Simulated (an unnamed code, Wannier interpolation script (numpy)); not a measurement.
# Strain and the Hall conductivities of HgS, part 2 of 2

Aim: follow the Hall conductivities of HgS as the cell is strained.

unnamed code; PBEsol, plane waves, spinors with spin–orbit coupling; Wannier interpolation.

So far. Step 6 (Overlaps and projections): The run wrote the overlaps, projections and energies for the next step. Step 8 (The state with spin–orbit coupling, the unnamed code): The run, held to time reversal, converged; its Fermi energy lies at 8.30 eV on this program's zero.

**9. Wannier functions**

Level of this step: PBEsol plane-wave DFT on spinors with spin-orbit coupling, PAW potentials; Wannier functions (unnamed code).

The Wannier step is made anew for this run.

Trial orbitals: Hg 6s, Hg 5d, S 3s and S 3p (20 spinor functions). The windows are counted from the Fermi energy of the run before: outer to 10.0 eV above it, frozen to -0.3 eV.

input.yaml

```yaml
crystal:
  lattice:
    - [0.0, 3.042884, 2.86903197]
    - [2.86903197, 0.0, 2.86903197]
    - [2.86903197, 3.042884, 0.0]
  atoms:
    - { symbol: Hg, position: [0.0, 0.0, 0.0] }
    - { symbol: S, position: [0.25, 0.25, 0.25] }
kpoints:
  mp_grid: { grid: [6, 6, 6] }
scf:
  occupations: { method: fermi_dirac, width: 0.05 }
  n_extra_bands: 4
  max_iter: 120
hamiltonian:
  xc: pbesol
magnetization:
  noncollinear: true
  spin_orbit: true
checkpoint:
  read: ck
output:
  wannier:
    kmesh: [4, 4, 4]
    projections:
      - { species: Hg, l: s, shell: 6 }
      - { species: Hg, l: d, shell: 5 }
      - { species: S, l: s, shell: 3 }
      - { species: S, l: p, shell: 3 }
    seedname: w
    disentanglement: { window: [-5.23, 18.3], frozen_window: [-5.23, 7.98] }
```

The run is started by

```bash
> dft run input.yaml --threads 4 --pin off --max-ram 9216MiB --backend cpu --events-out ev --progress --plain --runs-dir out
```

Numbers of over 12 decimals in the logs are rounded to 6 here.

What it wrote:

```text
[...]
Crystal: 2 atoms, lattice volume = 50.094 Å³
Basis set: ecut = 420 eV, 959 PW (Γ)
Bands: 30, of which v1, the nominal top of the filled ones, is band 26 counted from 1 (25 counted from 0)
Symmetry: 8 space group operations + 8 with time reversal
[...]
k-points: 30 of 216 (time reversal used)
Projection manifold: j_resolved (fully-relativistic pseudo-atomic orbitals)
[...]
--- Band table (eV; the first three rows and the last of 30) ---
  k-point 0: bands = [... 22 lower, 8.0648, 8.0648, 8.2434, 8.2434, 8.3388, 8.3388, 13.0880, 13.0880]
  k-point 1: bands = [... 22 lower, 7.8162, 7.9201, 8.0188, 8.0667, 9.1869, 9.1993, 13.0833, 13.3073]
  k-point 2: bands = [... 22 lower, 7.3111, 7.4138, 7.5330, 7.5911, 9.6635, 9.6649, 13.7315, 14.0443]
  k-point 29: bands = [... 22 lower, 5.9061, 5.9061, 6.0450, 6.0450, 11.6384, 11.6384, 11.6728, 11.6728]
[key lines of the parts left out:]
SCF converged after 3 iterations
Magnetization: |M| = 0.0000 μB,  M = (+0.0000, +0.0000, +0.0000) μB
Free energy (F): -14593.137914 eV
Fermi energy:    8.299346 eV
```

Elapsed: 2.8 s, on 4 threads of Intel Xeon Gold 6455B (Sapphire Rapids), shared host; peak memory 0.55 GiB.

The run wrote the overlaps, projections and energies for the next step.

**10. Interpolation on dense meshes**

The script again builds its own model from the overlaps and sums it.

berry.in

```
seed = w
model = projections
fermi_energy = 8.30084
temperature = 100
threads = 4
meshes = 28 28 28  64 64 64  92 92 92
reduce_mesh = true
outer_window = -5.23 16.35
frozen_window = -5.23 8.24
subspace_iterations = 15
spread_steps = 150
start = atomic
broadening = 0.1
plane = -0.5 -0.0 -0.5  1 0 0  0 0 1
plane_points = 61
bands_file = bands.tsv
path = 0 0 0  0.5 0.5 0  0.75 0.5 0.25  0.5 0 0  0 0 0  0.5 0 0.5
check_window = 0.33
```

The run is started by

```bash
> python berry.py berry.in
```

What it wrote:

```text
Wannier interpolation of Berry-phase quantities

 bands 36, functions 20, k-points 64 (4 4 4), neighbours 10
 states in the outer window: 22 to 26; frozen: 16 to 18
 subspace: Omega_I = 20.0318 A^2 after 15 iterations; least singular value of the projections 5.39e-01; spread descent 13 steps; share on the trial orbitals 0.9910
 total spread 24.9698 A^2
   n      centre (A)                     spread (A^2)
   1    0.0000    0.0000    0.0000     2.2668
   2    0.0000    0.0000    0.0000     2.2668
   3    0.0000    0.0000    0.0000     0.7549
   4    0.0000    0.0000    0.0000     0.7549
   5    0.0000    0.0000    0.0000     0.7870
   6    0.0000    0.0000    0.0000     0.7870
[...]
sums are averaged over 16 operations of the point group (8 with time reversal)

 bands on the path within 0.33 eV of the Fermi level: miss against the run's own, r.m.s. 7.9 meV, largest 35 meV (115 levels)
 model ready after 1 s

 anomalous Hall conductivity at the Fermi level (S/cm)
   mesh            T = 0: yz          zx          xy    |  T: yz          zx          xy       seconds   points summed
   28   28   28          0.0         0.0         0.0  |         0.0         0.0         0.0       3.0     21952
   64   64   64          0.0         0.0         0.0  |         0.0         0.0         0.0       3.0     22336
   92   92   92          0.0         0.0         0.0  |         0.0         0.0         0.0       7.9     59904
 mesh 28 28 28: spin Hall z:xy x:yz y:zx     -62.7     -67.3    -114.3; orbital    -158.4    -329.0    -258.7; Nernst   0.000   0.000   0.000
 mesh 64 64 64: spin Hall z:xy x:yz y:zx     -68.1     -72.7    -116.9; orbital    -157.7    -330.7    -260.7; Nernst   0.000   0.000   0.000
 mesh 92 92 92: spin Hall z:xy x:yz y:zx     -68.2     -72.4    -117.0; orbital    -157.7    -330.7    -260.5; Nernst   0.000   0.000   0.000
 largest part removed by the averaging on the shifted mesh 28 28 28 (noise of model and mesh): ahc 2, shc 4, ohc 7

 at the Fermi level, T = 100 K: states below 18.000, density of states 0.009 /eV a cell
[...]
plasma energies xx yy zz (eV):    0.064    0.068    0.064
[...]
spin Hall conductivity ((hbar/e) S/cm); rows current, columns field
   x         0.0        0.0        0.0
             0.0        0.0      -72.4
             0.0       68.2        0.0
   y         0.0        0.0      117.0
             0.0        0.0        0.0
          -117.0        0.0        0.0
   z         0.0      -68.2        0.0
            72.4        0.0        0.0
             0.0        0.0        0.0
 orbital (atom-centred) Hall conductivity ((hbar/e) S/cm); rows current, columns field
   x         0.0        0.0        0.0
             0.0        0.0     -330.7
             0.0      157.7        0.0
   y         0.0        0.0      260.5
             0.0        0.0        0.0
          -260.5        0.0        0.0
   z         0.0     -157.7        0.0
           330.7        0.0        0.0
             0.0        0.0        0.0
 Berry curvature dipole D_ab:   0.0045   0.0000   0.0000   0.0000   0.0000   0.0000   0.0000   0.0000  -0.0045

[...]
curvature map on 61 x 61 points: largest |Omega| x y z (A^2)      180.1        0.3      180.1

 done after 15 s
```

Run time: 16 s. Hardware: 4 threads; peak memory 0.14 GiB.

The frozen window ends too close to the Fermi energy, so its sums are not taken as properties.

Numbers from this step:

- least singular value of the projections: 0.5389
- miss along the path near the Fermi energy, r.m.s.: 0.007896 eV
- miss along the path near the Fermi energy, largest: 0.03450 eV

**11. What came out**

```yaml
comparison: none obtained
```

**Reading.** Fewer than two runs gave values that stand (unstrained: the model missed its limits, axial strain -0.040: the model missed its limits and axial strain +0.040: the model missed its limits), so the series gives no comparison.

[Logs and program files are shortened in this print: banners, set-up blocks, solver, clock and traceback lines can be left out without a mark of their own.]

[Logs are printed without paths, hosts, clocks, repeated set-up lines and the standing remarks that a program may print on its own settings, such as how far it seeks lower states.]

[Hosts, paths, dates, database ids (printed as entryN), source tags and the programs' standing remarks are cut or masked in the printed files.]

[Where a cell is said to come from a database of computed structures, the database is the Materials Project.]

[Lattice constants of own cells that a recipe calls measured were typed without a cited source.]
